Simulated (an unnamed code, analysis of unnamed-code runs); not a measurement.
## monolayer B2S2O9 with N_O

We look for the structure, spin, formation energy and gap states of neutral N_O in monolayer B2S2O9. Model: a cell of 78 host atoms with 1 O taken out and 1 N put in.

Method: plane-wave PAW DFT, PBEsol; supercells relaxed in a periodic cell with vacuum, the primitive cell and the final single points with the Coulomb interaction cut along the normal, in the unnamed code.

**1. Set-up**

The cell holds 78 atoms: 12 B, 12 S, 53 O and 1 N. Its edges and angles: a = 8.851 Å, b = 12.614 Å, c = 41.000 Å, α = 90.0°, β = 90.0°, γ = 118.4°. It derives from B2S2O9 (B2S2O9 monolayer (from C2)), repeated 2×3×1. Vacuum lies along c. Nearest the centre at fractional (0.485, 0.375, 0.500): N26 at 0.00 Å, B2 at 1.38 Å, B53 at 1.38 Å, O11 at 2.36 Å, O46 at 2.36 Å, O25 at 2.40 Å, O60 at 2.40 Å, O6 at 2.45 Å.

Structure file:

```xyz
78
Lattice="8.8508 -0.0205 0.0000 -5.9672 11.1139 0.0000 0.0000 0.0000 41.0000" Properties=species:S:1:pos:R:3
B    -0.0102   -0.0004   21.7478
B     2.2307    3.5891   19.2522
S     0.2069    2.5081   22.8131
S     2.0089    1.0893   18.1869
O     0.0267    3.0719   24.0981
O     1.6264    2.5135   22.2697
O    -0.5876    3.1956   21.7035
O    -0.1612    1.0362   22.8201
O     1.6385    1.5510   16.9019
O    -0.7688    3.6137   18.7303
O     1.8748    2.1314   19.2965
O     3.4392    0.5831   18.1799
O     4.0409    0.4521   20.5000
B    -1.9992    3.7043   21.7478
B     0.2416    7.2937   19.2522
S    -1.7821    6.2127   22.8131
S     0.0199    4.7939   18.1869
O    -1.9623    6.7765   24.0981
O    -0.3626    6.2181   22.2697
O    -2.5766    6.9003   21.7035
O    -2.1503    4.7409   22.8201
O    -0.3505    5.2556   16.9019
O    -2.7579    7.3183   18.7303
O    -0.1143    5.8360   19.2965
O     1.4501    4.2877   18.1799
N     2.0518    4.1567   20.5000
B    -3.9883    7.4089   21.7478
B    -1.7474   10.9983   19.2522
S    -3.7712    9.9173   22.8131
S    -1.9692    8.4986   18.1869
O    -3.9514   10.4812   24.0981
O    -2.3517    9.9227   22.2697
O    -4.5657   10.6049   21.7035
O    -4.1394    8.4455   22.8201
O    -2.3396    8.9603   16.9019
O    -4.7469   11.0230   18.7303
O    -2.1034    9.5407   19.2965
O    -0.5390    7.9923   18.1799
O     0.0628    7.8613   20.5000
B     4.4152   -0.0106   21.7478
B     6.6561    3.5788   19.2522
S     4.6323    2.4978   22.8131
S     6.4343    1.0791   18.1869
O     4.4521    3.0617   24.0981
O     6.0518    2.5032   22.2697
O     3.8378    3.1854   21.7035
O     4.2641    1.0260   22.8201
O     6.0639    1.5408   16.9019
O     3.6566    3.6035   18.7303
O     6.3001    2.1212   19.2965
O     7.8646    0.5728   18.1799
O     8.4663    0.4418   20.5000
B     2.4261    3.6940   21.7478
B     4.6670    7.2835   19.2522
S     2.6433    6.2025   22.8131
S     4.4452    4.7837   18.1869
O     2.4630    6.7663   24.0981
O     4.0627    6.2078   22.2697
O     1.8487    6.8900   21.7035
O     2.2751    4.7306   22.8201
O     4.0749    5.2454   16.9019
O     1.6675    7.3081   18.7303
O     4.3111    5.8258   19.2965
O     5.8755    4.2774   18.1799
O     6.4772    4.1464   20.5000
B     0.4371    7.3986   21.7478
B     2.6780   10.9881   19.2522
S     0.6542    9.9071   22.8131
S     2.4562    8.4883   18.1869
O     0.4740   10.4709   24.0981
O     2.0737    9.9125   22.2697
O    -0.1403   10.5947   21.7035
O     0.2860    8.4352   22.8201
O     2.0858    8.9500   16.9019
O    -0.3216   11.0127   18.7303
O     2.3220    9.5304   19.2965
O     3.8864    7.9821   18.1799
O     4.4882    7.8511   20.5000
```

The cell's shortest repeat is 8.9 Å.

**2. The perfect sheet**

One layer is cut from the bulk crystal and relaxed, atoms and in-plane cell, with the Coulomb interaction cut along the normal so that the layer doesn't feel its images.

cell/input.yaml reads:

```yaml
crystal:
  lattice:
    - [4.415751, 0.0, 0.0]
    - [-1.976214, 3.680695, 0.0]
    - [0.0, 0.0, 31.117758]
  atoms:
    - { symbol: B, position: [0.0, 0.0, 0.5399243] }
    - { symbol: B, position: [0.9383404, 0.9691702, 0.4600757] }
    - { symbol: S, position: [0.354921, 0.6789485, 0.5738973] }
    - { symbol: S, position: [0.5834194, 0.2931977, 0.4261027] }
    - { symbol: O, position: [0.3830467, 0.8364119, 0.6143681] }
    - { symbol: O, position: [0.6749395, 0.6813701, 0.5568339] }
    - { symbol: O, position: [0.2571154, 0.8613191, 0.5384268] }
    - { symbol: O, position: [0.0954843, 0.2832863, 0.5742728] }
    - { symbol: O, position: [0.5552936, 0.4225354, 0.3856319] }
    - { symbol: O, position: [0.2634009, 0.9756008, 0.4431661] }
    - { symbol: O, position: [0.6812249, 0.5733738, 0.4615732] }
    - { symbol: O, position: [0.8428561, 0.1569721, 0.4257272] }
    - { symbol: O, position: [0.9691702, 0.124716, 0.5] }
  periodic: [true, true, false]
basis:
  ecutwfc: 420
  xc_grid: 2
hamiltonian:
  xc: pbesol
kpoints:
  mp_grid: { grid: [9, 9, 1] }
scf:
  occupations: { method: fermi_dirac, width: 0.02 }
  max_iter: 60
relax:
  f_tol: 0.005
  max_steps: 60
  cell: {}
output:
  forces: true
checkpoint:
  write: "../cell.run"
  compress: false
  write_wavefunctions: false
  write_every: 100000
```

Command:

```console
dft run input.yaml --threads 4 --pin off --max-ram 15073MiB --backend cpu --events-out ev --progress --plain --runs-dir out
```

Numbers of over 12 decimals in the logs are rounded to 6 here.

The program printed:

```text
[... repeated set-up lines and file paths are left out, and long positions are rounded to six places ...]
Warning: crystal.periodic: the lattice vector that does not repeat stood 0.000° off the slab's normal, 31.118 Å along it as the deck builds it. [...]
crystal.periodic: the lattice vector that does not repeat stood 0.000° off the slab's normal, 31.118 Å along it as the deck builds it. [...]
Engine: dft, aarch64-unknown-linux-gnu
Pseudopotentials: kind: paw
Pseudopotential: B, paw, valence charge 3, recommended cutoff 420 eV (normal), B.paw
Pseudopotential: S, paw, valence charge 6, recommended cutoff 420 eV (normal), S.paw
Pseudopotential: O, paw, valence charge 6, recommended cutoff 420 eV (normal), O.paw
Functional definition: PBEsol
  exchange = pbesol_x
  correlation = pbesol_c
Crystal: 13 atoms, lattice volume = 618.192 Å³
Basis set: ecut = 420 eV, 12069 PW (Γ), exchange–correlation on 60×60×512 points (8 copies of the dense FFT grid, shifted against one another)
Bands: 49, of which v1, the nominal top of the filled ones, is band 36 counted from 1 (35 counted from 0)
Symmetry: 2 space group operations
Space group: C2 (ITA 5), of the structure as read, at distance tolerance 8.5e-5 Å
k-points: 25 of 81 (time reversal used)
Non-local potential: B, projectors of the file, l = 0: 2, l = 1: 2, l = 2: 1
Non-local potential: S, projectors of the file, l = 0: 2, l = 1: 2, l = 2: 2
Non-local potential: O, projectors of the file, l = 0: 2, l = 1: 2, l = 2: 1
PAW form: soft (Blöchl's): semilocal exchange-correlation on the pseudo side does not see the compensation charge
PAW frozen core: B, regenerated for the run's functional, and the local potential with it (the file was generated under x = pbe(κ = 0.804, μ = 0.219515), c = pbe(β = 0.066725))
PAW frozen core: S, regenerated for the run's functional, and the local potential with it (the file was generated under x = pbe(κ = 0.804, μ = 0.219515), c = pbe(β = 0.066725))
PAW frozen core: O, regenerated for the run's functional, and the local potential with it (the file was generated under x = pbe(κ = 0.804, μ = 0.219515), c = pbe(β = 0.066725))
PAW one-centre angular grid: B, 110 points (default); XC on 64 Gauss nodes
PAW one-centre angular grid: S, 110 points (default); XC on 64 Gauss nodes
PAW one-centre angular grid: O, 110 points (default); XC on 64 Gauss nodes
Initial density: superposition of atomic densities (neutral atoms: chi_scale 0, normalization atom), corrected by the library's trained network
Initial wavefunctions: pseudopotential atomic-orbital guess
Functional: x = pbesol(κ = 0.804, μ = 0.123457), c = pbesol(β = 0.046)
[...]
SCF converged after 6 iterations
Free energy (F): -7122.026866 eV
Harris-Foulkes:  -7122.026866 eV  (|F-HF|=1.88e-7)
Internal energy: -7122.026866 eV  (E = F + TS)
E sigma→0 (E₀):  -7122.026866 eV
Fermi energy:    -5.968988 eV
--- Per-component energies (eV) ---
  E_band       = -1247.582289
  E_kinetic    = 1919.976709
  E_local      = -203083.561717  (includes V_loc(G=0)·N_el)
  E_nonlocal   = 510.685646
  E_hartree    = 100420.903473
  E_xc         = -910.643014
  E_vxc        = -1091.028792  (∫ρ·V_xc dr)
  E_paw        = -2697.174732  (= ΣΔE_a)
  E_vpaw       = -345.483795  (= ΣTr[D̂ρ^β])
  E_aug_tail   = 0.022388  (compensation charges beyond the density's cutoff)
  E_ewald      = 96717.293470
  E_core_change = 0.470912  (= ΣΔE_core)
  E_smearing   = -0.000000  (= −TS)
  E_closure    = -0.000000  (closes the sum)
  Σ components = -7122.026866   (vs F -7122.026866, Δ=0.00e0)
--- Forces (eV/Å), atoms counted from 1 ---
  atom   1  B     -0.00130298     0.00339018    -0.00045848
  atom   2  B     -0.00210600     0.00295903     0.00045848
  atom   3  S      0.00129551    -0.00339802     0.00427936
  atom   4  S      0.00211666    -0.00295714    -0.00427936
  atom   5  O     -0.00109588     0.00117697    -0.00111673
  atom   6  O     -0.00026145    -0.00186331    -0.00100217
  atom   7  O     -0.00058057     0.00198138    -0.00179147
  atom   8  O      0.00145708    -0.00077038    -0.00067005
  atom   9  O     -0.00037562     0.00156369     0.00111673
  atom  10  O      0.00169758    -0.00081149     0.00100217
  atom  11  O     -0.00133082     0.00157857     0.00179147
  atom  12  O     -0.00016285    -0.00164014     0.00067005
  atom  13  O      0.00064864    -0.00120809     0.00000000
  max |Σ_I F_I| component: 1.25e-6 eV/Å
--- 2D stress c σ (N/m, compression-positive) ---
        0.009749      -0.008422       0.000000
       -0.008422       0.020913      -0.000000
        0.000000      -0.000000       0.000000
  P = ½ c Tr σ = 0.0153 N/m
--- Relaxed structure (9 steps of the walk, 9 accepted, 2 SCFs on fresh bases) ---
  F+E_penalty+E_count = -7122.02686601 eV   max|allowed force component| = 4.279e-3 eV/Å   (the final SCF, on the basis selected at the relaxed cell)
  cell:  # Å, volume = 622.7941 Å³
    - [4.425383, -0.010243, 0]
    - [-1.989063, 3.704626, 0]
    - [0, 0, 38.035515]
  atoms:
    - { symbol: B, position: [-0.002348, -0.000104, 0.441868] }
    - { symbol: B, position: [0.940689, 0.971415, 0.376255] }
    - { symbol: S, position: [0.351493, 0.677988, 0.469877] }
    - { symbol: S, position: [0.586847, 0.295665, 0.348247] }
    - { symbol: O, position: [0.379209, 0.830256, 0.503659] }
    - { symbol: O, position: [0.673304, 0.680327, 0.455590] }
    - { symbol: O, position: [0.255258, 0.863315, 0.440704] }
    - { symbol: O, position: [0.089400, 0.279963, 0.470060] }
    - { symbol: O, position: [0.559131, 0.420218, 0.314465] }
    - { symbol: O, position: [0.265037, 0.976193, 0.362534] }
    - { symbol: O, position: [0.683082, 0.577227, 0.377419] }
    - { symbol: O, position: [0.848940, 0.159733, 0.348063] }
    - { symbol: O, position: [0.969170, 0.124705, 0.409062] }
```

Run time: 2.9 min. Hardware: 4 threads of Arm Neoverse V1, shared host; peak memory 1.3 GiB.

The in-plane vectors went from 4.416 and 4.178 Å, as in the bulk, to 4.425 and 4.205 Å; the layer is 7.20 Å thick between its outer atoms.

**3. Does the sheet stay flat and symmetric?**

The defect-free supercell is relaxed from atoms displaced by 0.08 Å at random. A buckling or a charge-density wave of the sheet itself would otherwise be counted to the defect.

pristine.relax/input.yaml reads:

```yaml
crystal:
  lattice:
    - [8.8507663602, -0.0204859881, 0.0]
    - [-5.9671880503, 11.1138771281, 0.0]
    - [0.0, 0.0, 19.0]
  atoms:
    - { symbol: B, position: [-0.001174188, -3.45997e-05, 0.5656744378] }
    - { symbol: B, position: [0.4703443726, 0.3238049205, 0.4343255622] }
    - { symbol: S, position: [0.1757465643, 0.2259961137, 0.6217431464] }
    - { symbol: S, position: [0.2934236203, 0.0985551323, 0.3782568536] }
[... 68 atom lines left out ...]
    - { symbol: O, position: [0.5447000551, 0.7599875234, 0.6221108179] }
    - { symbol: O, position: [0.779565609, 0.8067391722, 0.3106285316] }
    - { symbol: O, position: [0.6325183672, 0.9920644599, 0.4068577464] }
    - { symbol: O, position: [0.8415410611, 0.8590758121, 0.4366556699] }
    - { symbol: O, position: [0.9244701295, 0.7199108816, 0.3778891821] }
    - { symbol: O, position: [0.9845850923, 0.7082349469, 0.5] }
basis:
  ecutwfc: 420
  xc_grid: 2
hamiltonian:
  xc: pbesol
kpoints:
  mp_grid: { grid: [2, 1, 1] }
scf:
  occupations: { method: fermi_dirac, width: 0.01 }
  max_iter: 60
output:
  forces: true
relax:
  f_tol: 0.015
  max_steps: 100
  random_displacement: { amplitude: 0.08, seed: 288 }
```

The program printed:

```text
[...]
Crystal: 78 atoms, lattice volume = 1866.638 Å³
Basis set: ecut = 420 eV, 36463 PW (Γ), exchange–correlation on 120×180×256 points (8 copies of the dense FFT grid, shifted against one another)
Bands: 294, of which v1, the nominal top of the filled ones, is band 216 counted from 1 (215 counted from 0)
Symmetry: 1 space group operations
k-points: 2
[...]
SCF iter   1: F=—  HF=-42725.262845 eV  |F-HF|=—  |Δ(HF+E_count)|=         —  Δρ=7.97e-3  dr2=1.02e0  ethr=1.77e-3  ⟨swp⟩=8.0  Hψ=3197  notcnv=0  defer=74
[...]
SCF iter   8: F=-42725.014676 eV  HF=-42725.014676 eV  |F-HF|=1.81e-7  |Δ(HF+E_count)|=   9.33e-6  Δρ=1.15e-5  dr2=1.95e-6  ethr=1.30e-9  ⟨swp⟩=4.0  Hψ=1758  notcnv=0
SCF 1 converged in 8 iterations: F = -42725.014676 eV  dr2 = 1.95e-6
[...]
- { symbol: S, position: [0.175641, 0.892615, 0.620984] }
    - { symbol: S, position: [0.293532, 0.765149, 0.377584] }
[...]
- { symbol: B, position: [0.498767, -0.000110, 0.564945] }
    - { symbol: B, position: [0.970580, 0.323740, 0.433656] }
    - { symbol: S, position: [0.675917, 0.225822, 0.621143] }
    - { symbol: S, position: [0.793467, 0.098529, 0.377508] }
[...]
- { symbol: B, position: [0.498972, 0.333170, 0.565068] }
    - { symbol: B, position: [0.970362, 0.657085, 0.433612] }
    - { symbol: S, position: [0.675721, 0.559200, 0.621122] }
    - { symbol: S, position: [0.793614, 0.431782, 0.377542] }
[...]
- { symbol: B, position: [0.498751, 0.666548, 0.565091] }
    - { symbol: B, position: [0.970399, 0.990480, 0.433543] }
    - { symbol: S, position: [0.675783, 0.892644, 0.621017] }
    - { symbol: S, position: [0.793387, 0.765115, 0.377549] }
[...]
- { symbol: O, position: [0.632593, 0.992044, 0.406141] }
    - { symbol: O, position: [0.841608, 0.859094, 0.435883] }
    - { symbol: O, position: [0.924491, 0.719853, 0.377168] }
    - { symbol: O, position: [0.984489, 0.708129, 0.499293] }
[key lines of the parts left out:]
SCF converged after 7 iterations
Free energy (F): -42732.157610 eV
Fermi energy:    -0.539981 eV
```

Elapsed: 1.7 min, on 4 threads; peak memory 4.9 GiB.

At a 2×1×1 Γ-centred mesh the symmetric supercell lies within 1 meV an atom of the primitive cell's dense mesh.

It returns to the energy of the symmetric cell, so the symmetric sheet is kept as the host.

**4. Band edges against the vacuum level**

With the interaction cut along the normal, the potential far from the sheet is the zero of energy, so band edges and defect states of different cells share one scale, as long as a cell has no dipole along the normal.

host/input.yaml reads:

```yaml
crystal:
  lattice:
    - [4.4253831801, -0.010242994, 0.0]
    - [-1.9890626834, 3.7046257094, 0.0]
    - [0.0, 0.0, 41.0]
  atoms:
    - { symbol: B, position: [-0.0023483759, -0.0001037991, 0.5304344956] }
    - { symbol: B, position: [0.9406887452, 0.9714147615, 0.4695655044] }
    - { symbol: S, position: [0.3514931286, 0.677988341, 0.5564175556] }
    - { symbol: S, position: [0.5868472407, 0.295665397, 0.4435824444] }
    - { symbol: O, position: [0.3792091513, 0.8302564833, 0.5877575098] }
    - { symbol: O, position: [0.6733036348, 0.6803268297, 0.5431634834] }
    - { symbol: O, position: [0.255258247, 0.8633154987, 0.5293546896] }
    - { symbol: O, position: [0.0894001102, 0.2799625702, 0.55658794] }
    - { symbol: O, position: [0.559131218, 0.4202175166, 0.4122424902] }
    - { symbol: O, position: [0.2650367345, 0.9761933796, 0.4568365166] }
    - { symbol: O, position: [0.6830821222, 0.5772274363, 0.4706453104] }
    - { symbol: O, position: [0.8489402591, 0.1597326447, 0.44341206] }
    - { symbol: O, position: [0.9691701846, 0.1247048406, 0.5] }
  periodic: [true, true, false]
basis:
  ecutwfc: 420
  xc_grid: 2
hamiltonian:
  xc: pbesol
kpoints:
  mp_grid: { grid: [4, 3, 1] }
  band_path: { path: [VBM, CBM], npoints: 1 }
scf:
  occupations: { method: fixed }
  max_iter: 60
output:
  forces: true
  eigenvalues: true
  write_potential: true
  volumetric_format: npy
```

The program printed:

```text
[...]
Warning: crystal.symmetry: narrowed to the stabiliser of the k-point mesh — unitary ops 2 → 1; [...]
[...]
Crystal: 13 atoms, lattice volume = 671.335 Å³
Basis set: ecut = 420 eV, 13111 PW (Γ), exchange–correlation on 60×60×576 points (8 copies of the dense FFT grid, shifted against one another)
Bands: 49, of which v1, the nominal top of the filled ones, is band 36 counted from 1 (35 counted from 0)
Symmetry: 1 space group operations
k-points: 7 of 12 (time reversal used)
[...]
SCF iter   1: F=—  HF=-7122.064016 eV  |F-HF|=—  |Δ(HF+E_count)|=         —  Δρ=5.10e-3  dr2=1.44e-1  ethr=1.77e-3  ⟨swp⟩=6.7  Hψ=1805  notcnv=0  defer=77
[...]
SCF iter   8: F=-7122.026248 eV  HF=-7122.026248 eV  |F-HF|=1.86e-7  |Δ(HF+E_count)|=   1.09e-8  Δρ=2.95e-6  dr2=4.12e-8  ethr=1.39e-10  ⟨swp⟩=36.3  Hψ=4710  notcnv=0
SCF 1 converged in 8 iterations: F = -7122.026248 eV  dr2 = 4.12e-8
[...]
NSCF: frozen V_eff on 20 k-points
[...]
WARN: The output density's exchange-correlation potential varies sharply where the density is thin. Do not read a vacuum level from v_tot or v_xc, or from such a field of the output density. [...]
SCF converged after 8 iterations
Free energy (F): -7122.026248 eV
[...]
Internal energy: -7122.026248 eV  (E = F + TS)
E sigma→0 (E₀):  -7122.026248 eV
Fermi energy:    -9.474755 eV
[...]
--- Forces (eV/Å), atoms counted from 1 ---
  atom   1  B     -0.00137512     0.00333227    -0.00062669
  atom   2  B     -0.00228598     0.00281275     0.00056295
  atom   3  S      0.00146231    -0.00340072     0.00413468
  atom   4  S      0.00198903    -0.00299399    -0.00432995
  atom   5  O     -0.00088937     0.00117965    -0.00125928
  atom   6  O     -0.00064583    -0.00199481    -0.00092016
  atom   7  O     -0.00032532     0.00194782    -0.00184556
  atom   8  O      0.00126938    -0.00056339    -0.00039157
  atom   9  O     -0.00038812     0.00141053     0.00124482
  atom  10  O      0.00190371    -0.00070232     0.00093592
  atom  11  O     -0.00133955     0.00148127     0.00192366
  atom  12  O     -0.00016705    -0.00138623     0.00053922
  atom  13  O      0.00077417    -0.00106380     0.00002536
  max |Σ_I F_I| component: 5.90e-5 eV/Å
--- Band table (eV; the first three rows and the last of 7) ---
[...]
[... further k-points left out ...]
  ° read free of the cell's end (the report's vacuum.weakly_bound_levels)
```

Wall time 44 s (4 threads); peak memory 1.2 GiB.

The band edges were searched for over the zone, on the density of this mesh. The valence top lies 9.47 eV and the conduction bottom 2.49 eV below the vacuum level: a gap of 6.99 eV.

(Continued in part 2 of 3.)

[Logs are printed without paths, hosts, clocks, repeated set-up lines and the standing remarks that a program may print on its own settings, such as how far it seeks lower states.]

[Hosts, paths, dates, database ids (printed as entryN), source tags and the programs' standing remarks are cut or masked in the printed files.]

[Maps of the electrostatic potential energy from the unnamed code leave out the sawtooth potential of an applied field or a dipole correction, so their vacuum need not be flat.]
